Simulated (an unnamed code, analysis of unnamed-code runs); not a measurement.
# MgF2 (P4_2/mnm), nudged elastic band: F_i by the interstitialcy path (q = −1), part 3 of 5

Aim: the barrier of one jump in MgF2 (P4_2/mnm) at charge −1: F_i by the interstitialcy path. The model is a cell of 72 host atoms with 1 F put in; F is the atom that moves.

unnamed code; plane-wave PAW DFT, PBEsol; nudged elastic band between two relaxed defect structures at fixed charge in a uniform background; PAW set soft_1.

So far: Set-up; Relaxation of the start point, charge −1; Relaxation of the end point, charge −1.

## Step 4: Nudged elastic band, charge −1

5 movable images are laid between the ends on a pair-potential path, which keeps atoms from colliding in the first guess. Each image feels the true force across the path and a spring force along it. The highest image is set to climb to the top of the path.

This step: plane-wave PAW DFT, PBEsol; nudged elastic band between two relaxed defect structures at fixed charge in a uniform background; PAW set soft_1.

qm1.neb/input.yaml

```yaml
crystal:
  lattice:
    - [9.27873723, 0.0, 0.0]
    - [0.0, 9.27873723, 0.0]
    - [0.0, 0.0, 9.19092355]
  atoms:
    - { symbol: Mg, position: [0.23089727, 0.24893062, 0.17465914] }
    - { symbol: Mg, position: [-0.0035682, -0.0075171, -0.00481814] }
    - { symbol: F, position: [0.34945345, 0.34130695, 0.00040467] }
    - { symbol: F, position: [0.40173667, 0.10182969, 0.16600595] }
    - { symbol: F, position: [0.14483103, 0.15023254, 0.00035583] }
    - { symbol: F, position: [0.13110613, 0.44021135, 0.14967902] }
    - { symbol: Mg, position: [0.25757142, 0.24693259, 0.50469519] }
    - { symbol: Mg, position: [-0.00144197, 0.01998419, 0.32506237] }
    - { symbol: F, position: [0.34368123, 0.34951131, 0.33476876] }
    - { symbol: F, position: [0.4173367, 0.10426659, 0.50798147] }
    - { symbol: F, position: [0.1907951, 0.11841904, 0.35075589] }
    - { symbol: F, position: [0.09968502, 0.3951472, 0.49952007] }
    - { symbol: Mg, position: [0.24841418, 0.24741224, 0.83748512] }
    - { symbol: Mg, position: [-0.00289284, 0.00158366, 0.66244562] }
    - { symbol: F, position: [0.34471607, 0.3502751, 0.67299521] }
    - { symbol: F, position: [0.40122606, 0.09559373, 0.83245352] }
    - { symbol: F, position: [0.15259473, 0.1506566, 0.66847545] }
    - { symbol: F, position: [0.09945664, 0.40291036, 0.8315614] }
    - { symbol: Mg, position: [0.24724066, 0.74959043, 0.16699524] }
    - { symbol: Mg, position: [0.0031612, 0.5077731, -0.00460375] }
    - { symbol: F, position: [0.34949086, 0.85139318, 0.00068485] }
    - { symbol: F, position: [0.40188785, 0.59925157, 0.16654687] }
    - { symbol: F, position: [0.14605347, 0.66732309, -0.0077896] }
    - { symbol: F, position: [0.09908081, 0.90664215, 0.16518595] }
    - { symbol: Mg, position: [0.24449461, 0.75186708, 0.49704971] }
    - { symbol: Mg, position: [0.00069593, 0.48139123, 0.32554636] }
    - { symbol: F, position: [0.34893534, 0.8481985, 0.33346603] }
    - { symbol: F, position: [0.39872757, 0.59995595, 0.49925032] }
    - { symbol: F, position: [0.14828693, 0.65201795, 0.33388699] }
    - { symbol: F, position: [0.09087968, 0.90058549, 0.49954932] }
    - { symbol: Mg, position: [0.25291898, 0.75604241, 0.83132029] }
    - { symbol: Mg, position: [0.0026962, 0.49876254, 0.66256855] }
    - { symbol: F, position: [0.35003562, 0.84926457, 0.66310971] }
    - { symbol: F, position: [0.40085448, 0.60042192, 0.83693342] }
    - { symbol: F, position: [0.15452734, 0.65157742, 0.66752032] }
    - { symbol: F, position: [0.09985537, 0.90519542, 0.82698575] }
    - { symbol: Mg, position: [0.76933106, 0.25106657, 0.17469729] }
    - { symbol: Mg, position: [0.50145994, 0.00554086, 0.00287767] }
    - { symbol: F, position: [0.85487483, 0.35009377, 0.00035376] }
    - { symbol: F, position: [0.86709964, 0.05864967, 0.14861143] }
    - { symbol: F, position: [0.64992514, 0.15936066, 0.00019189] }
    - { symbol: F, position: [0.59811647, 0.3985794, 0.16604311] }
    - { symbol: Mg, position: [0.7422556, 0.25366897, 0.50469233] }
    - { symbol: Mg, position: [0.49912837, 0.00292254, 0.33305703] }
    - { symbol: F, position: [0.80907968, 0.38248586, 0.35086585] }
    - { symbol: F, position: [0.89980324, 0.10521702, 0.49981788] }
    - { symbol: F, position: [0.65623118, 0.15101193, 0.33481237] }
    - { symbol: F, position: [0.58240887, 0.39623838, 0.50797976] }
    - { symbol: Mg, position: [0.75125897, 0.2530031, 0.83745378] }
    - { symbol: Mg, position: [0.50577349, -0.00284, 0.66872268] }
    - { symbol: F, position: [0.84715655, 0.34985308, 0.66851253] }
    - { symbol: F, position: [0.90029944, 0.09749896, 0.83140028] }
    - { symbol: F, position: [0.65490171, 0.15030157, 0.67295367] }
    - { symbol: F, position: [0.59845703, 0.40490479, 0.83242936] }
    - { symbol: Mg, position: [0.7526068, 0.75123444, 0.16689727] }
    - { symbol: Mg, position: [0.49835322, 0.49487246, 0.00296777] }
    - { symbol: F, position: [0.8540609, 0.83244607, -0.00822407] }
    - { symbol: F, position: [0.90063951, 0.594104, 0.1652193] }
    - { symbol: F, position: [0.65016137, 0.64911071, 0.00072361] }
    - { symbol: F, position: [0.59767068, 0.90114008, 0.16652238] }
    - { symbol: Mg, position: [0.75521475, 0.74876006, 0.49703472] }
    - { symbol: Mg, position: [0.50075623, 0.49760787, 0.33300732] }
    - { symbol: F, position: [0.85148757, 0.84852835, 0.3340119] }
    - { symbol: F, position: [0.90897209, 0.60010934, 0.49976041] }
    - { symbol: F, position: [0.65086425, 0.65240742, 0.3334014] }
    - { symbol: F, position: [0.60098024, 0.90056502, 0.49930043] }
    - { symbol: Mg, position: [0.74677961, 0.74418516, 0.83120975] }
    - { symbol: Mg, position: [0.49392534, 0.50333463, 0.66868915] }
    - { symbol: F, position: [0.8452511, 0.84876845, 0.66754438] }
    - { symbol: F, position: [0.89990931, 0.59502411, 0.82703027] }
    - { symbol: F, position: [0.6496794, 0.65116134, 0.66298949] }
    - { symbol: F, position: [0.59892333, 0.89999912, 0.83689906] }
    - { symbol: F, position: [-0.00119112, 0.24881762, 0.25009247] }
total_charge: -1
basis:
  ecutwfc: 420
  xc_grid: 2
hamiltonian:
  xc: pbesol
  pseudopotentials: { kind: paw, paw: { folder: soft_1 }, xc_functional: pbe }
kpoints:
  mp_grid: { grid: [1, 1, 1], shift: [0.25, 0.25, 0.25] }
scf:
  occupations: { method: fixed }
  max_iter: 120
output:
  forces: true
neb:
  images: 5
  f_tol: 0.04
  climbing: true
  initial_path: idpp
  max_iterations: 45
  order_check: false
  final_atoms:
    - { symbol: Mg, position: [0.2496034, 0.25609682, 0.16828461] }
    - { symbol: Mg, position: [0.00400193, -0.0071692, -0.0036634] }
[... 3 atom lines left out ...]
    - { symbol: F, position: [0.1029116, 0.41105733, 0.16403805] }
[... 1 atom line left out ...]
    - { symbol: Mg, position: [-0.00156616, 0.00489879, 0.33147448] }
[... 3 atom lines left out ...]
    - { symbol: F, position: [0.09404598, 0.40191997, 0.50032697] }
[... 13 atom lines left out ...]
    - { symbol: Mg, position: [-0.02188203, 0.49469965, 0.33815518] }
[... 10 atom lines left out ...]
    - { symbol: Mg, position: [0.75568347, 0.24187284, 0.16067453] }
[... 1 atom line left out ...]
    - { symbol: F, position: [0.85060032, 0.34702612, -0.00326695] }
    - { symbol: F, position: [0.89348429, 0.07740487, 0.1541728] }
[... 2 atom lines left out ...]
    - { symbol: Mg, position: [0.7523126, 0.26760762, 0.4897567] }
[... 1 atom line left out ...]
    - { symbol: F, position: [0.75113624, 0.47204327, 0.40146668] }
    - { symbol: F, position: [0.89793355, 0.09644803, 0.5014913] }
    - { symbol: F, position: [0.65129312, 0.15695315, 0.33015089] }
[... 25 atom lines left out ...]
    - { symbol: F, position: [-0.1032164, 0.29454363, 0.30953848] }
```

Run with:

```sh
$ dft run input.yaml --threads 4 --pin off --max-ram 8478MiB --backend cpu --events-out ev --progress --plain --runs-dir out
```

Numbers of over 12 decimals in the logs are rounded to 6 here.

The log of the run:

```text
[...]
Warning: neb: disabling space-group detection — the band's intermediate images generally break the endpoint symmetry, so the full k-mesh is solved, and no spatial operation symmetrises the density, except that a semilocal band can use its path's symmetry [...]
[...]
parallel-image band execution: 3 concurrent image workers
NEB image 0
Crystal: 73 atoms, lattice volume = 791.292 Å³
Basis set: ecut = 420 eV, 15483 PW (Γ), exchange–correlation on 128×128×128 points (8 copies of the dense FFT grid, shifted against one another)
Bands: 365, of which v1, the nominal top of the filled ones, is band 292 counted from 1 (291 counted from 0)
Symmetry: 1 space group operations
k-points: 1
[...]
SCF iter   1: F=—  HF=-85247.808709 eV  |F-HF|=—  |Δ(HF+E_count)|=         —  Δρ=1.16e-1  dr2=7.09e1  ethr=3.10e-3  ⟨swp⟩=5.0  Hψ=1226  notcnv=0  defer=70
[...]
SCF iter  11: F=-85223.362516 eV  HF=-85223.362516 eV  |F-HF|=2.90e-9  |Δ(HF+E_count)|=   2.48e-7  Δρ=1.90e-6  dr2=1.73e-8  ethr=1.71e-11  ⟨swp⟩=3.0  Hψ=953  notcnv=0
SCF 1 converged in 11 iterations: F = -85223.362516 eV  dr2 = 1.73e-8
[...]
NSCF: frozen V_eff on 1 k-points
NEB image 6
SCF iter   1: F=—  HF=-85247.811786 eV  |F-HF|=—  |Δ(HF+E_count)|=         —  Δρ=1.16e-1  dr2=7.08e1  ethr=3.10e-3  ⟨swp⟩=5.0  Hψ=1225  notcnv=0  defer=70
[...]
SCF iter  11: F=-85223.367158 eV  HF=-85223.367158 eV  |F-HF|=6.20e-9  |Δ(HF+E_count)|=   1.72e-7  Δρ=1.49e-6  dr2=1.29e-8  ethr=1.71e-11  ⟨swp⟩=4.0  Hψ=1101  notcnv=0
SCF 2 converged in 11 iterations: F = -85223.367158 eV  dr2 = 1.29e-8
[...]
NEB end point (image 0): max|allowed force component| = 1.989e-3 eV/Å (the criterion of neb.relax_end_points is 1.000e-2)
NEB end point (image 6): max|allowed force component| = 1.132e-3 eV/Å (the criterion of neb.relax_end_points is 1.000e-2)
NEB image 1
SCF iter   1: F=—  HF=-85247.709325 eV  |F-HF|=—  |Δ(HF+E_count)|=         —  Δρ=1.16e-1  dr2=7.08e1  ethr=3.10e-3  ⟨swp⟩=5.0  Hψ=1083  notcnv=0  defer=70
[...]
SCF iter  11: F=-85223.280935 eV  HF=-85223.280935 eV  |F-HF|=5.53e-9  |Δ(HF+E_count)|=   2.62e-7  Δρ=1.90e-6  dr2=1.67e-8  ethr=1.71e-11  ⟨swp⟩=3.0  Hψ=953  notcnv=0
SCF 3 converged in 11 iterations: F = -85223.280935 eV  dr2 = 1.67e-8
NEB image 2
[...]
SCF iter   1: F=—  HF=-85247.563318 eV  |F-HF|=—  |Δ(HF+E_count)|=         —  Δρ=1.16e-1  dr2=7.07e1  ethr=3.10e-3  ⟨swp⟩=5.0  Hψ=1084  notcnv=0  defer=69
[...]
SCF iter  11: F=-85223.153249 eV  HF=-85223.153249 eV  |F-HF|=7.89e-9  |Δ(HF+E_count)|=   2.66e-7  Δρ=2.09e-6  dr2=2.00e-8  ethr=1.71e-11  ⟨swp⟩=3.0  Hψ=953  notcnv=0
SCF 4 converged in 11 iterations: F = -85223.153249 eV  dr2 = 2.00e-8
NEB image 3
SCF iter   1: F=—  HF=-85247.501045 eV  |F-HF|=—  |Δ(HF+E_count)|=         —  Δρ=1.16e-1  dr2=7.07e1  ethr=3.10e-3  ⟨swp⟩=5.0  Hψ=1084  notcnv=0  defer=69
[...]
SCF iter  11: F=-85223.092198 eV  HF=-85223.092198 eV  |F-HF|=2.56e-9  |Δ(HF+E_count)|=   2.58e-7  Δρ=2.05e-6  dr2=2.09e-8  ethr=1.71e-11  ⟨swp⟩=3.0  Hψ=953  notcnv=0
SCF 5 converged in 11 iterations: F = -85223.092198 eV  dr2 = 2.09e-8
NEB image 4
SCF iter   1: F=—  HF=-85247.563756 eV  |F-HF|=—  |Δ(HF+E_count)|=         —  Δρ=1.16e-1  dr2=7.07e1  ethr=3.10e-3  ⟨swp⟩=5.0  Hψ=1084  notcnv=0  defer=69
[...]
SCF iter  11: F=-85223.141884 eV  HF=-85223.141884 eV  |F-HF|=1.88e-9  |Δ(HF+E_count)|=   2.40e-7  Δρ=2.09e-6  dr2=2.20e-8  ethr=1.71e-11  ⟨swp⟩=3.0  Hψ=953  notcnv=0
SCF 6 converged in 11 iterations: F = -85223.141884 eV  dr2 = 2.20e-8
NEB image 5
SCF iter   1: F=—  HF=-85247.717122 eV  |F-HF|=—  |Δ(HF+E_count)|=         —  Δρ=1.16e-1  dr2=7.08e1  ethr=3.10e-3  ⟨swp⟩=5.0  Hψ=1083  notcnv=0  defer=70
[...]
SCF iter  11: F=-85223.274717 eV  HF=-85223.274717 eV  |F-HF|=4.53e-9  |Δ(HF+E_count)|=   1.79e-7  Δρ=1.65e-6  dr2=1.52e-8  ethr=1.71e-11  ⟨swp⟩=4.0  Hψ=861  notcnv=0
SCF 7 converged in 11 iterations: F = -85223.274717 eV  dr2 = 1.52e-8
NEB iter   1: max|band force component| = 9.105e-1 eV/Å  barrier→ = 0.2703 eV  barrier← = 0.2750 eV  Δτ_max = 0.0980 Å  (77 SCF iters)
NEB image 1
[...]
iter 1 solved again at ethr=1.47e-6 eV; its pass at ethr=3.10e-3 eV (dr2=8.58e-3 eV) is discarded
[...]
SCF iter   7: F=-85223.322610 eV  HF=-85223.322610 eV  |F-HF|=4.60e-9  |Δ(HF+E_count)|=   6.53e-8  Δρ=1.17e-6  dr2=8.67e-9  ethr=1.71e-11  ⟨swp⟩=2.0  Hψ=1120  notcnv=0
SCF 8 converged in 7 iterations: F = -85223.322610 eV  dr2 = 8.67e-9
NEB image 2
[...]
SCF iter   7: F=-85223.262461 eV  HF=-85223.262461 eV  |F-HF|=7.71e-9  |Δ(HF+E_count)|=   1.21e-7  Δρ=2.00e-6  dr2=2.37e-8  ethr=1.71e-11  ⟨swp⟩=3.0  Hψ=1332  notcnv=0
SCF 9 converged in 7 iterations: F = -85223.262461 eV  dr2 = 2.37e-8
NEB image 3
[...]
SCF iter   7: F=-85223.233945 eV  HF=-85223.233945 eV  |F-HF|=5.82e-10  |Δ(HF+E_count)|=   6.93e-8  Δρ=2.41e-6  dr2=3.13e-8  ethr=1.71e-11  ⟨swp⟩=4.0  Hψ=1149  notcnv=0
SCF 10 converged in 7 iterations: F = -85223.233945 eV  dr2 = 3.13e-8
NEB image 4
[...]
SCF iter   7: F=-85223.257085 eV  HF=-85223.257085 eV  |F-HF|=5.69e-9  |Δ(HF+E_count)|=   2.81e-8  Δρ=2.25e-6  dr2=2.69e-8  ethr=1.71e-11  ⟨swp⟩=4.0  Hψ=1152  notcnv=0
SCF 11 converged in 7 iterations: F = -85223.257085 eV  dr2 = 2.69e-8
NEB image 5
[...]
SCF iter   7: F=-85223.321512 eV  HF=-85223.321512 eV  |F-HF|=3.64e-10  |Δ(HF+E_count)|=   1.75e-8  Δρ=1.20e-6  dr2=8.86e-9  ethr=1.71e-11  ⟨swp⟩=4.0  Hψ=1101  notcnv=0
SCF 12 converged in 7 iterations: F = -85223.321512 eV  dr2 = 8.86e-9
NEB iter   2: max|band force component| = 4.381e-1 eV/Å  barrier→ = 0.1286 eV  barrier← = 0.1332 eV  CI = image 3  Δτ_max = 0.0939 Å  (35 SCF iters)
NEB image 1
[...]
SCF iter   7: F=-85223.348244 eV  HF=-85223.348244 eV  |F-HF|=2.18e-10  |Δ(HF+E_count)|=   3.04e-8  Δρ=1.69e-6  dr2=1.88e-8  ethr=1.71e-11  ⟨swp⟩=4.0  Hψ=1112  notcnv=0
SCF 13 converged in 7 iterations: F = -85223.348244 eV  dr2 = 1.88e-8
NEB image 2
[...]
SCF iter   7: F=-85223.328765 eV  HF=-85223.328765 eV  |F-HF|=1.75e-8  |Δ(HF+E_count)|=   1.42e-7  Δρ=2.80e-6  dr2=5.62e-8  ethr=1.71e-11  ⟨swp⟩=3.0  Hψ=1372  notcnv=0
SCF 14 converged in 7 iterations: F = -85223.328765 eV  dr2 = 5.62e-8
NEB image 3
[...]
SCF iter   6: F=-85223.339479 eV  HF=-85223.339479 eV  |F-HF|=6.07e-8  |Δ(HF+E_count)|=   1.15e-7  Δρ=4.42e-6  dr2=9.29e-8  ethr=1.71e-11  ⟨swp⟩=4.0  Hψ=1159  notcnv=0
SCF 37 converged in 6 iterations: F = -85223.339479 eV  dr2 = 9.29e-8
NEB image 5
[...]
SCF iter   5: F=-85223.359241 eV  HF=-85223.359241 eV  |F-HF|=8.95e-9  |Δ(HF+E_count)|=   2.63e-7  Δρ=4.12e-6  dr2=9.02e-8  ethr=1.71e-11  ⟨swp⟩=3.0  Hψ=1350  notcnv=0
SCF 38 converged in 5 iterations: F = -85223.359241 eV  dr2 = 9.02e-8
NEB image 1
[...]
NEB image 2
[...]
NEB image 4
[...]
NEB image 5
[...]
NEB image 3
[...]
the band table was solved once a step of the walk had ended and its energy, with any forces and stress, was formed, with the checks that follow a solve (1473 applications of the Hamiltonian). They found nothing against the state; [...]
NEB iter   8: max|band force component| = 3.725e-2 eV/Å  barrier→ = 0.0311 eV  barrier← = 0.0357 eV  CI = image 3  Δτ_max = 0.0000 Å  (30 SCF iters)
SCF converged after 6 iterations
Free energy (F): -85223.331416 eV
[...]
Internal energy: -85223.331416 eV  (E = F + TS)
E sigma→0 (E₀):  -85223.331416 eV
Fermi energy:    3.512554 eV
[...]
--- Forces (eV/Å), atoms counted from 1 ---
  atom   1  Mg    -0.01517268     0.00751013     0.00042750
  atom   2  Mg    -0.00954628    -0.00319728     0.00224753
  [... 3 atoms left out ...]
  atom   6  F      0.00153257    -0.00697662    -0.00354914
  [... 1 atom left out ...]
  atom   8  Mg    -0.00183603     0.00505254    -0.00184914
  [... 3 atoms left out ...]
  atom  12  F      0.00443678    -0.00183429     0.00054815
  [... 13 atoms left out ...]
  atom  26  Mg     0.00983923    -0.00089723     0.00442346
  [... 10 atoms left out ...]
  atom  37  Mg     0.01215683     0.01471063     0.01166787
  [... 2 atoms left out ...]
  atom  40  F      0.01013454     0.00218497    -0.00718617
  [... 2 atoms left out ...]
  atom  43  Mg     0.01702005     0.00625784    -0.00498690
  [... 1 atom left out ...]
  atom  45  F     -0.00571809    -0.00741889    -0.01432559
  atom  46  F     -0.00550619    -0.00083002     0.00224691
  [... 26 atoms left out ...]
  atom  73  F     -0.00960113    -0.00927521     0.01358605
  max |Σ_I F_I| component: 7.82e-5 eV/Å
--- Band table (eV) ---
[...]
this run last wrote the band of iteration 8 to <dir>; this run last wrote the band within `neb.f_tol` of iteration 5 to <dir>
--- NEB band (7 images, 8 band iterations, 285 SCF iterations) ---
  forward barrier  = 0.031100 eV
  backward barrier = 0.035741 eV
  climbing image's point = of an order that was not read
  energies are F+E_penalty+E_count in eV, relative to image 0
  image     s (Å)  Δ vs image 0  max|band force component| (eV/Å)
      0    0.0000      0.000000                                 —
      1    0.4359     -0.002609                          2.498e-2
      2    0.8717      0.012665                          3.725e-2
  *   3    1.3076      0.031100                          1.928e-2
      4    1.6055      0.023037                          3.586e-2
      5    1.9033      0.003275                          1.792e-2
      6    2.2010     -0.004642                                 —
  climbing-image geometry (image 3):
  cell:  # Å, volume = 791.2922 Å³
    - [9.27873723, 0.0, 0.0]
    - [0.0, 9.27873723, 0.0]
    - [0.0, 0.0, 9.19092355]
  atoms:
    - { symbol: Mg, position: [0.252854, 0.254339, 0.167793] }
    - { symbol: Mg, position: [0.002473, -0.007626, -0.004775] }
    - { symbol: F, position: [0.348949, 0.346621, -0.003986] }
    - { symbol: F, position: [0.405460, 0.101470, 0.165307] }
    - { symbol: F, position: [0.149622, 0.151329, 0.003615] }
    - { symbol: F, position: [0.113057, 0.415628, 0.159423] }
    - { symbol: Mg, position: [0.255288, 0.253102, 0.500039] }
    - { symbol: Mg, position: [-0.006081, 0.019391, 0.327686] }
    - { symbol: F, position: [0.352457, 0.350964, 0.332725] }
    - { symbol: F, position: [0.406713, 0.100902, 0.501829] }
    - { symbol: F, position: [0.170100, 0.143498, 0.334343] }
    - { symbol: F, position: [0.096782, 0.399359, 0.500552] }
    - { symbol: Mg, position: [0.245514, 0.247074, 0.834818] }
    - { symbol: Mg, position: [-0.000833, -0.000368, 0.663161] }
    - { symbol: F, position: [0.336984, 0.353948, 0.674105] }
    - { symbol: F, position: [0.399894, 0.096904, 0.832095] }
    - { symbol: F, position: [0.152552, 0.150599, 0.664694] }
    - { symbol: F, position: [0.096616, 0.401147, 0.834013] }
    - { symbol: Mg, position: [0.249160, 0.746416, 0.169551] }
    - { symbol: Mg, position: [0.002308, 0.503130, -0.000368] }
    - { symbol: F, position: [0.349404, 0.850075, 0.002042] }
    - { symbol: F, position: [0.404757, 0.596245, 0.169100] }
    - { symbol: F, position: [0.151263, 0.657690, -0.003781] }
    - { symbol: F, position: [0.100478, 0.903793, 0.166782] }
    - { symbol: Mg, position: [0.246321, 0.749082, 0.495950] }
    - { symbol: Mg, position: [-0.017754, 0.481449, 0.332581] }
    - { symbol: F, position: [0.349512, 0.849380, 0.332790] }
    - { symbol: F, position: [0.403952, 0.600376, 0.498538] }
    - { symbol: F, position: [0.148603, 0.648528, 0.332764] }
    - { symbol: F, position: [0.096537, 0.904632, 0.496404] }
    - { symbol: Mg, position: [0.254068, 0.754216, 0.832784] }
    - { symbol: Mg, position: [0.003476, 0.501695, 0.665859] }
    - { symbol: F, position: [0.350182, 0.849180, 0.663445] }
    - { symbol: F, position: [0.403472, 0.602580, 0.837461] }
    - { symbol: F, position: [0.157703, 0.651122, 0.669239] }
    - { symbol: F, position: [0.102700, 0.903328, 0.828061] }
    - { symbol: Mg, position: [0.759813, 0.247805, 0.167974] }
    - { symbol: Mg, position: [0.501539, 0.002828, -0.000536] }
    - { symbol: F, position: [0.852546, 0.348205, -0.000773] }
    - { symbol: F, position: [0.879239, 0.066407, 0.145949] }
    - { symbol: F, position: [0.650653, 0.155219, -0.004215] }
    - { symbol: F, position: [0.597037, 0.394339, 0.158698] }
    - { symbol: Mg, position: [0.747615, 0.259336, 0.498016] }
    - { symbol: Mg, position: [0.501896, 0.001379, 0.332814] }
    - { symbol: F, position: [0.767587, 0.430688, 0.369678] }
    - { symbol: F, position: [0.894647, 0.097073, 0.506676] }
    - { symbol: F, position: [0.654807, 0.154511, 0.332836] }
    - { symbol: F, position: [0.567265, 0.379827, 0.519622] }
    - { symbol: Mg, position: [0.751984, 0.251913, 0.832899] }
    - { symbol: Mg, position: [0.503140, 0.000996, 0.666135] }
    - { symbol: F, position: [0.848493, 0.352176, 0.666415] }
    - { symbol: F, position: [0.905062, 0.098558, 0.831815] }
    - { symbol: F, position: [0.655250, 0.150442, 0.669917] }
    - { symbol: F, position: [0.598758, 0.404946, 0.833630] }
    - { symbol: Mg, position: [0.754096, 0.754914, 0.165392] }
    - { symbol: Mg, position: [0.500031, 0.499174, 0.002274] }
    - { symbol: F, position: [0.854514, 0.836475, -0.008842] }
    - { symbol: F, position: [0.899862, 0.596185, 0.164927] }
    - { symbol: F, position: [0.651080, 0.652137, 0.000881] }
    - { symbol: F, position: [0.601264, 0.906103, 0.163798] }
    - { symbol: Mg, position: [0.754691, 0.751839, 0.497625] }
    - { symbol: Mg, position: [0.519466, 0.493562, 0.337665] }
    - { symbol: F, position: [0.851478, 0.851921, 0.333066] }
    - { symbol: F, position: [0.915569, 0.611855, 0.505944] }
    - { symbol: F, position: [0.644251, 0.669020, 0.330980] }
    - { symbol: F, position: [0.601876, 0.904962, 0.500299] }
    - { symbol: Mg, position: [0.747696, 0.744929, 0.830595] }
    - { symbol: Mg, position: [0.492314, 0.502346, 0.670300] }
    - { symbol: F, position: [0.847002, 0.848342, 0.669258] }
    - { symbol: F, position: [0.901514, 0.596054, 0.831451] }
    - { symbol: F, position: [0.651512, 0.649229, 0.661968] }
    - { symbol: F, position: [0.597334, 0.899529, 0.833508] }
    - { symbol: F, position: [-0.067182, 0.266640, 0.294564] }
```

Elapsed: 13 min, on 4 threads of Arm Neoverse V1, shared host; peak memory 4.3 GiB.

The column dr2 measures how far the density is from self-consistency, as an energy; F and HF (Harris–Foulkes) agree once it is small.

The path, image by image:

```tsv
image	path (Å)	energy (eV)	F73: x, y, z (Å)
0	0.000	0.0000	-0.011, 2.309, 2.299
1	0.436	-0.0026	-0.241, 2.379, 2.398
2	0.872	0.0127	-0.436, 2.409, 2.570
3	1.308	0.0311	-0.623, 2.474, 2.707
4	1.605	0.0230	-0.745, 2.547, 2.768
5	1.903	0.0033	-0.860, 2.631, 2.822
6	2.201	-0.0046	-0.958, 2.733, 2.845
```

This step gave:

```yaml
free_energy: -85223.3314 eV
barrier_forward: 0.03110 eV
barrier_backward: 0.03574 eV
end_less_start: -0.004642 eV
hop_length: 1.172 Å
```

(Continued in part 4 of 5.)

[Logs are printed without paths, hosts, clocks, repeated set-up lines and the standing remarks that a program may print on its own settings, such as how far it seeks lower states.]

[Hosts, paths, dates, database ids (printed as entryN), source tags and the programs' standing remarks are cut or masked in the printed files.]
